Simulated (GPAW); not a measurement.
# Si on a C site in LaC2: the Si K absorption edge

What would an atomic-resolution core-loss or X-ray measurement see at and around this defect? System: Si on a C site in LaC2.

Program: GPAW 26.7.0. Level of theory: X-ray absorption from dipole matrix elements to empty bands, plane-wave PAW PBE, without spin-orbit coupling. Results are calculated unless marked as measured.

This is a report of a sequence of runs, with most program output left out.

## Step 1: The structure

The cell holds 15 atoms: 5 La, 1 Si and 9 C. Cell: a = 6.572 Å, b = 7.035 Å, c = 7.035 Å, α = 77.4°, β = 62.2°, γ = 62.2°. It derives from LaC2. Si on a C site, neutral, in a 15-site supercell of LaC2.

Coordinates:

```cif
data_structure
_symmetry_space_group_name_H-M 'P 1'
_symmetry_Int_Tables_number 1
_cell_length_a 6.5720
_cell_length_b 7.0348
_cell_length_c 7.0348
_cell_angle_alpha 77.397
_cell_angle_beta 62.153
_cell_angle_gamma 62.153
_cell_volume 254.28
loop_
_atom_site_label
_atom_site_type_symbol
_atom_site_fract_x
_atom_site_fract_y
_atom_site_fract_z
_atom_site_occupancy
La1 La 0.00000 0.00000 0.00000 1
La2 La 0.20000 0.40000 0.20000 1
La3 La 0.60000 0.20000 0.60000 1
La4 La 0.40000 0.80000 0.40000 1
La5 La 0.80000 0.60000 0.80000 1
Si6 Si 0.40300 0.00000 0.00000 1
C7 C 0.60300 0.40000 0.20000 1
C8 C 0.00300 0.20000 0.60000 1
C9 C 0.80300 0.80000 0.40000 1
C10 C 0.20300 0.60000 0.80000 1
C11 C 0.59700 0.00000 0.00000 1
C12 C 0.79700 0.40000 0.20000 1
C13 C 0.19700 0.20000 0.60000 1
C14 C 0.99700 0.80000 0.40000 1
C15 C 0.39700 0.60000 0.80000 1
```

## Step 2: Relaxation

The cell was built by hand, so its atoms are relaxed first: near-edge features follow bond lengths closely.

relax.py reads:

```python
import numpy as np
from ase import Atoms
from ase.parallel import parprint, paropen
from gpaw import GPAW, PW, FermiDirac, Mixer, MixerDif, setup_paths
from ase.optimize import BFGS

atoms = Atoms('La5SiC9',
    cell=[[0, 0, -6.572],
     [1.967, 5.901, -3.286],
     [5.901, -1.967, -3.286]],
    scaled_positions=[[0, 0, 0],
     [0.2, 0.4, 0.2],
     [0.6, 0.2, 0.6],
     [0.4, 0.8, 0.4],
     [0.8, 0.6, 0.8],
     [0.403, 0, 0],
     [0.603, 0.4, 0.2],
     [0.003, 0.2, 0.6],
     [0.803, 0.8, 0.4],
     [0.203, 0.6, 0.8],
     [0.597, 0, 0],
     [0.797, 0.4, 0.2],
     [0.197, 0.2, 0.6],
     [0.997, 0.8, 0.4],
     [0.397, 0.6, 0.8]],
    pbc=True)
atoms.calc = GPAW(legacy_gpaw=True, mode=PW(400, force_complex_dtype=True), xc='PBE', setups={},
    kpts={'size': (3, 3, 3), 'gamma': True}, occupations=FermiDirac(0.08),
    charge=0, mixer=Mixer(0.1, 5, 50), maxiter=150,
    convergence={'density': 0.0001, 'eigenstates': 1e-6}, txt='relax.txt')
steps = []
opt = BFGS(atoms, logfile='-')
opt.attach(lambda: steps.append([atoms.get_potential_energy(), float(np.linalg.norm(atoms.get_forces(), axis=1).max())]))
done = opt.run(fmax=0.06, steps=35)
out = dict(done=bool(done), steps=steps, frac=atoms.get_scaled_positions().tolist())
import json
with paropen('out.json', 'w') as f:
    json.dump(out, f)
```

The run is started by

```console
> OMP_NUM_THREADS=1 mpirun -n 4 gpaw python relax.py
```

Wall time 3.2 min (4 MPI ranks of Intel Xeon 6975P-C (Granite Rapids), shared host); peak memory 0.27 GiB.

In 18 steps the energy fell by 7383 meV (energies extrapolated to zero smearing) and the largest force to 0.053 eV/Å. Atom 6 (Si; the text counts from 1, the script from 0) is among those that moved most, by 0.50 Å.

## Step 3: The field without a hole

A plain self-consistent run shows whether there is a gap, which decides the set-up of the core-hole run.

scf.py reads:

```python
import numpy as np
from ase import Atoms
from ase.parallel import parprint, paropen
from gpaw import GPAW, PW, FermiDirac, Mixer, MixerDif, setup_paths
from gpaw.test import gen
setup_paths.insert(0, '.')
gen('Si', name='nch1s', xcname='PBE', corehole=(1, 0, 0), write_xml=True)
from gpaw.mpi import world
world.barrier()

atoms = Atoms('La5SiC9',
    cell=[[0, 0, -6.572],
     [1.967, 5.901, -3.286],
     [5.901, -1.967, -3.286]],
    scaled_positions=[[0.930495, 0, 0],
     [0.2129057, 0.4038899, 0.2002519],
     [0.6167956, 0.2002519, 0.5961101],
     [0.4131577, 0.7997481, 0.4038899],
     [0.8170476, 0.5961101, 0.7997481],
     [0.3266518, 0, 0],
     [0.6150781, 0.4002954, 0.1972178],
     [0.0153734, 0.1972178, 0.5997046],
     [0.8122958, 0.8027822, 0.4002954],
     [0.2125912, 0.5997046, 0.8027822],
     [0.5863031, 0, 0],
     [0.8091423, 0.4023146, 0.2006801],
     [0.2114568, 0.2006801, 0.5976854],
     [0.0098223, 0.7993199, 0.4023146],
     [0.4121369, 0.5976854, 0.7993199]],
    pbc=True)
atoms.calc = calc = GPAW(legacy_gpaw=True, mode=PW(400, force_complex_dtype=True), xc='PBE', setups={5: 'nch1s'},
    kpts={'size': (4, 4, 4), 'gamma': True}, occupations=FermiDirac(0.05),
    charge=0, mixer=Mixer(0.1, 5, 50), maxiter=150,
    convergence={'density': 0.0001, 'eigenstates': 1e-6}, txt='scf.txt')
energy = atoms.get_potential_energy() + calc.get_reference_energy()
ef = calc.get_fermi_level()
out = dict(energy=energy, fermi=ef, forces=atoms.get_forces().tolist())
parprint(f'all-electron energy {energy:.4f} eV, Fermi level {ef:.4f} eV')
ev = np.array([[calc.get_eigenvalues(k, s) for k in range(len(calc.get_ibz_k_points()))] for s in range(calc.get_number_of_spins())])
out['homo'], out['lumo'], out['counts'] = ev[ev < ef].max(), ev[ev > ef].min(), sorted(set((ev < ef).sum((0, 2)).tolist()))
out['filled'] = (ev[:, 0] < ef).sum(1).tolist()
import json
with paropen('out.json', 'w') as f:
    json.dump(out, f)
```

The run is started by

```console
> OMP_NUM_THREADS=1 mpirun -n 4 gpaw python scf.py
```

It took 74 s on 4 MPI ranks; peak memory 0.4 GiB.

The mesh shows no gap, so the system is treated as a metal and the core electron is put at the Fermi level (neutral cell).

## Step 4: Cell without a hole, the energy reference

The photon energy needs a difference of total energies, so the cell and mesh of the coming hole run are first run without a hole.

Changes to scf.py since step 3:

```diff
@@ -31,3 +31,3 @@
 atoms.calc = calc = GPAW(legacy_gpaw=True, mode=PW(400, force_complex_dtype=True), xc='PBE', setups={5: 'nch1s'},
-    kpts={'size': (4, 4, 4), 'gamma': True}, occupations=FermiDirac(0.05),
+    kpts={'size': (3, 3, 3), 'gamma': True}, occupations=FermiDirac(0.1),
     charge=0, mixer=Mixer(0.1, 5, 50), maxiter=150,
```

Run time: 38 s. Hardware: 4 MPI ranks; peak memory 0.34 GiB.

Reference energy: -1172812.643 eV with the cores included.

## Step 5: Spectrum with XCH, Si atom 6

The holes are 6.6 Å apart. In GPAW the data set carries the hole's charge, so charge=0 means a charged cell and charge=-1 a neutral one. The excited electron is kept in the cell, where it fills the lowest empty states and screens the hole. After the field has converged, empty bands are computed with the density fixed and the dipole matrix elements are summed.

The absorber has 1 C at 1.71 Å (terminal; the defect atom itself).

xas.py reads:

```python
import numpy as np
from ase import Atoms
from ase.parallel import parprint, paropen
from gpaw import GPAW, PW, FermiDirac, Mixer, MixerDif, setup_paths
from gpaw.test import gen
setup_paths.insert(0, '.')
gen('Si', name='fch1s', xcname='PBE', corehole=(1, 0, 1), write_xml=True)
from gpaw.mpi import world
world.barrier()

atoms = Atoms('La5SiC9',
    cell=[[0, 0, -6.572],
     [1.967, 5.901, -3.286],
     [5.901, -1.967, -3.286]],
    scaled_positions=[[0.930495, 0, 0],
     [0.2129057, 0.4038899, 0.2002519],
     [0.6167956, 0.2002519, 0.5961101],
     [0.4131577, 0.7997481, 0.4038899],
     [0.8170476, 0.5961101, 0.7997481],
     [0.3266518, 0, 0],
     [0.6150781, 0.4002954, 0.1972178],
     [0.0153734, 0.1972178, 0.5997046],
     [0.8122958, 0.8027822, 0.4002954],
     [0.2125912, 0.5997046, 0.8027822],
     [0.5863031, 0, 0],
     [0.8091423, 0.4023146, 0.2006801],
     [0.2114568, 0.2006801, 0.5976854],
     [0.0098223, 0.7993199, 0.4023146],
     [0.4121369, 0.5976854, 0.7993199]],
    pbc=True)
atoms.calc = calc = GPAW(legacy_gpaw=True, mode=PW(400, force_complex_dtype=True), xc='PBE', setups={5: 'fch1s'},
    kpts={'size': (3, 3, 3), 'gamma': True}, occupations=FermiDirac(0.1),
    charge=-1, mixer=Mixer(0.1, 5, 50), maxiter=150,
    convergence={'density': 0.0001, 'eigenstates': 1e-6}, txt='scf.txt')
energy = atoms.get_potential_energy() + calc.get_reference_energy()
ef = calc.get_fermi_level()
out = dict(energy=energy, fermi=ef, forces=atoms.get_forces().tolist())
parprint(f'all-electron energy {energy:.4f} eV, Fermi level {ef:.4f} eV')
ev = np.array([[calc.get_eigenvalues(k, s) for k in range(len(calc.get_ibz_k_points()))] for s in range(calc.get_number_of_spins())])
out['homo'], out['lumo'], out['counts'] = ev[ev < ef].max(), ev[ev > ef].min(), sorted(set((ev < ef).sum((0, 2)).tolist()))
out['filled'] = (ev[:, 0] < ef).sum(1).tolist()

from ase.units import Ha
from gpaw.xas import dipole_matrix_elements
nb = int(calc.get_number_of_electrons() / 2) + 145
top, nb = nb, nb + 8 + nb // 12
nscf = calc.fixed_density(kpts={'size': (4, 4, 4), 'gamma': True}, nbands=nb,
    convergence={'bands': top, 'eigenstates': 5e-3}, maxiter=60, txt='nscf.txt')
cell = atoms.cell.array
ops = [cell.T @ U.T @ np.linalg.inv(cell.T) for U in nscf.wfs.kd.symmetry.op_scc]
E = np.arange(-6, 28, 0.1)
fwhm = np.interp(E, [4, 25], [0.9, 3.5])
Y, X, zero, highest = 0, 0, 1e9, 1e9
for spin in range(nscf.get_number_of_spins()):
    wfs = nscf.wfs
    mine = wfs.bd.get_slice()  # this rank's bands
    A = dipole_matrix_elements(wfs.setups[5])
    eps = np.zeros((wfs.kd.nibzkpts, nb))
    d = np.zeros((3, A.shape[1], wfs.kd.nibzkpts, nb), complex)
    for kpt in wfs.kpt_u:
        if kpt.s == spin and 5 in kpt.P_ani:
            eps[kpt.k, mine] = kpt.eps_n * Ha
            d[:, :, kpt.k, mine] = (kpt.weight * wfs.nspins / 2) ** 0.5 * np.inner(A, kpt.P_ani[5])
    world.sum(eps)
    world.sum(d)
    T = np.einsum('amkn,bmkn->abkn', d, d.conj()).real
    T = sum(np.einsum('ai,ijkn,bj->abkn', R, T, R) for R in ops) / len(ops)
    empty = eps > ef
    zero, highest = min(zero, eps[empty].min()), min(highest, eps[:, top - 1].min())
    lines = [(eps, T, empty)] if spin == 0 else lines + [(eps, T, empty)]
for eps, T, empty in lines:
    f = np.einsum('aakn->akn', T).reshape(3, -1)
    x = eps.ravel() - zero
    w = np.interp(x, E, fwhm) / 2.35482
    g = np.exp(-0.5 * ((E[:, None] - x) / w) ** 2) / (w * (2 * np.pi) ** 0.5)
    Y = Y + (f * empty.ravel()) @ g.T
    X = X + (f * ~empty.ravel()) @ g.T
out.update(E=E.round(2).tolist(), xas=Y.tolist(), xes=X.tolist(), zero=zero, valid=highest - zero, nk=len(eps), nb=nb)
for i in range(0, len(E), 10):
    parprint(f'{E[i]:7.2f}', *(f'{v:10.3e}' for v in Y[:, i]))
import json
with paropen('out.json', 'w') as f:
    json.dump(out, f)
```

The run is started by

```console
> OMP_NUM_THREADS=1 mpirun -n 4 gpaw python xas.py
```

Elapsed: 2.4 min, on 4 MPI ranks; peak memory 0.62 GiB; 9.4 min of CPU time.

The Si K spectrum, Si atom 6, excited-electron core hole (neutral cell) (energy from the lowest empty level; intensity scaled to a mean of 1 over the first 20 eV):

```csv
E (eV),isotropic,ε ∥ x,ε ∥ z
-2.0,0.00,0.00,0.00
-1.0,0.00,0.01,0.00
0.0,0.51,0.73,0.07
1.0,0.94,1.31,0.19
2.0,0.67,0.84,0.31
3.0,0.75,0.97,0.31
4.0,1.31,1.84,0.25
5.0,1.42,1.80,0.65
6.0,1.48,1.77,0.90
7.0,1.07,1.13,0.95
8.0,0.72,0.74,0.68
9.0,0.73,0.79,0.62
10.0,0.66,0.72,0.54
11.0,0.78,0.82,0.69
12.0,1.05,0.92,1.32
13.0,1.41,1.01,2.22
14.0,1.47,0.87,2.68
15.0,1.19,0.65,2.28
16.0,0.89,0.58,1.50
17.0,0.77,0.67,0.99
18.0,0.83,0.81,0.86
19.0,0.95,0.95,0.94
20.0,1.07,1.09,1.02
21.0,1.16,1.20,1.07
22.0,1.18,1.22,1.08
23.0,1.13,1.14,1.09
```

Main maxima below 22 eV (height): 1.3 eV (0.96), 4.5 eV (1.45), 5.9 eV (1.48), 13.6 eV (1.50) and 21.7 eV (1.18). A K edge sees empty p states on the absorber.

The total-energy difference is 1849.95 eV. One term is added: -14.97 eV, since the hole is spin-paired here and a spin-polarised one costs that much less in the free atom (computed apart). The photon energy is then 1834.98 eV. The tabulated edge of the element is 1839 eV. The functional leaves an error of a few eV in such absolute values.

## Step 6: Cell without a hole, the energy reference

The absorbing element, whose data set is made anew, changes for the next run, so it gets a reference energy of its own.

Changes to scf.py since step 4:

```diff
@@ -6,3 +6,3 @@
 setup_paths.insert(0, '.')
-gen('Si', name='nch1s', xcname='PBE', corehole=(1, 0, 0), write_xml=True)
+gen('C', name='nch1s', xcname='PBE', corehole=(1, 0, 0), write_xml=True)
 from gpaw.mpi import world
@@ -30,3 +30,3 @@
     pbc=True)
-atoms.calc = calc = GPAW(legacy_gpaw=True, mode=PW(400, force_complex_dtype=True), xc='PBE', setups={5: 'nch1s'},
+atoms.calc = calc = GPAW(legacy_gpaw=True, mode=PW(400, force_complex_dtype=True), xc='PBE', setups={10: 'nch1s'},
     kpts={'size': (3, 3, 3), 'gamma': True}, occupations=FermiDirac(0.1),
```

The run is started by

```console
> OMP_NUM_THREADS=1 mpirun -n 4 gpaw python scf.py
```

The job ended after 38 s (4 MPI ranks; peak memory 0.34 GiB).

Reference energy: -1172812.643 eV with the cores included.

## Step 7: Spectrum with XCH, C atom 11

The holes are 6.6 Å apart. The excited electron is kept in the cell, where it fills the lowest empty states and screens the hole. After the field has converged, empty bands are computed with the density fixed and the dipole matrix elements are summed.

The absorber has 1 Si at 1.71 Å (terminal; 1.7 Å from the defect atom).

Changes to xas.py since step 5:

```diff
@@ -6,3 +6,3 @@
 setup_paths.insert(0, '.')
-gen('Si', name='fch1s', xcname='PBE', corehole=(1, 0, 1), write_xml=True)
+gen('C', name='fch1s', xcname='PBE', corehole=(1, 0, 1), write_xml=True)
 from gpaw.mpi import world
@@ -30,3 +30,3 @@
     pbc=True)
-atoms.calc = calc = GPAW(legacy_gpaw=True, mode=PW(400, force_complex_dtype=True), xc='PBE', setups={5: 'fch1s'},
+atoms.calc = calc = GPAW(legacy_gpaw=True, mode=PW(400, force_complex_dtype=True), xc='PBE', setups={10: 'fch1s'},
     kpts={'size': (3, 3, 3), 'gamma': True}, occupations=FermiDirac(0.1),
@@ -56,3 +56,3 @@
     mine = wfs.bd.get_slice()  # this rank's bands
-    A = dipole_matrix_elements(wfs.setups[5])
+    A = dipole_matrix_elements(wfs.setups[10])
     eps = np.zeros((wfs.kd.nibzkpts, nb))
@@ -60,5 +60,5 @@
     for kpt in wfs.kpt_u:
-        if kpt.s == spin and 5 in kpt.P_ani:
+        if kpt.s == spin and 10 in kpt.P_ani:
             eps[kpt.k, mine] = kpt.eps_n * Ha
-            d[:, :, kpt.k, mine] = (kpt.weight * wfs.nspins / 2) ** 0.5 * np.inner(A, kpt.P_ani[5])
+            d[:, :, kpt.k, mine] = (kpt.weight * wfs.nspins / 2) ** 0.5 * np.inner(A, kpt.P_ani[10])
     world.sum(eps)
```

The run is started by

```console
> OMP_NUM_THREADS=1 mpirun -n 4 gpaw python xas.py
```

Elapsed: 2.4 min, on 4 MPI ranks; peak memory 0.64 GiB.

The C K spectrum, C atom 11, excited-electron core hole (neutral cell) (energy from the lowest empty level; intensity scaled to a mean of 1 over the first 20 eV):

```csv
E (eV),isotropic,ε ∥ x,ε ∥ z
-2.0,0.00,0.00,0.00
-1.5,0.00,0.00,0.00
-1.0,0.00,0.00,0.00
-0.5,0.06,0.08,0.02
0.0,0.29,0.40,0.09
0.5,0.49,0.65,0.18
1.0,0.57,0.74,0.22
1.5,0.67,0.85,0.33
2.0,0.79,0.72,0.92
2.5,1.12,0.97,1.42
3.0,1.65,1.82,1.31
3.5,2.33,2.99,1.03
4.0,2.14,2.74,0.94
4.5,1.83,2.31,0.88
5.0,1.77,2.31,0.69
5.5,1.70,2.26,0.56
6.0,1.61,2.14,0.56
6.5,1.51,1.97,0.59
7.0,1.26,1.60,0.57
7.5,0.94,1.12,0.57
8.0,0.75,0.76,0.71
8.5,0.77,0.56,1.20
9.0,0.91,0.48,1.76
9.5,0.93,0.49,1.81
10.0,0.81,0.55,1.32
10.5,0.66,0.58,0.84
11.0,0.60,0.58,0.62
11.5,0.59,0.60,0.56
12.0,0.62,0.68,0.51
12.5,0.70,0.79,0.52
13.0,0.81,0.89,0.65
13.5,0.91,0.90,0.94
14.0,0.98,0.81,1.32
14.5,1.01,0.68,1.66
15.0,0.98,0.56,1.82
15.5,0.91,0.50,1.74
16.0,0.81,0.48,1.48
16.5,0.72,0.49,1.17
17.0,0.66,0.53,0.92
17.5,0.65,0.60,0.76
18.0,0.68,0.69,0.67
18.5,0.75,0.81,0.63
19.0,0.82,0.93,0.60
19.5,0.88,1.02,0.59
20.0,0.91,1.07,0.57
20.5,0.90,1.07,0.57
21.0,0.86,1.00,0.57
21.5,0.80,0.90,0.59
22.0,0.74,0.79,0.64
22.5,0.70,0.70,0.70
23.0,0.69,0.64,0.77
```

Main maxima below 22 eV (height): 3.6 eV (2.37), 9.3 eV (0.94), 14.5 eV (1.01) and 20.1 eV (0.91). 

The total-energy difference is 287.89 eV. One term is added: -6.71 eV, since the hole is spin-paired here and a spin-polarised one costs that much less in the free atom (computed apart). The photon energy is then 281.18 eV. The functional leaves an error of a few eV in such absolute values.

[end of part 1 of 2]

[Logs are printed without paths, hosts, clocks, repeated set-up lines and the standing remarks that a program may print on its own settings, such as how far it seeks lower states.]

[Hosts, paths, dates, database ids (printed as entryN), source tags and the programs' standing remarks are cut or masked in the printed files.]

[Lists of maxima count a maximum above −3 eV only where it reaches 4 % of the highest in the window and stands out from its surroundings by 2 % of it (1.5 % where it reaches 55 %); shoulders and weaker maxima are passed over, and of the rest the first, up to two pre-edge ones and the few strongest are named.]
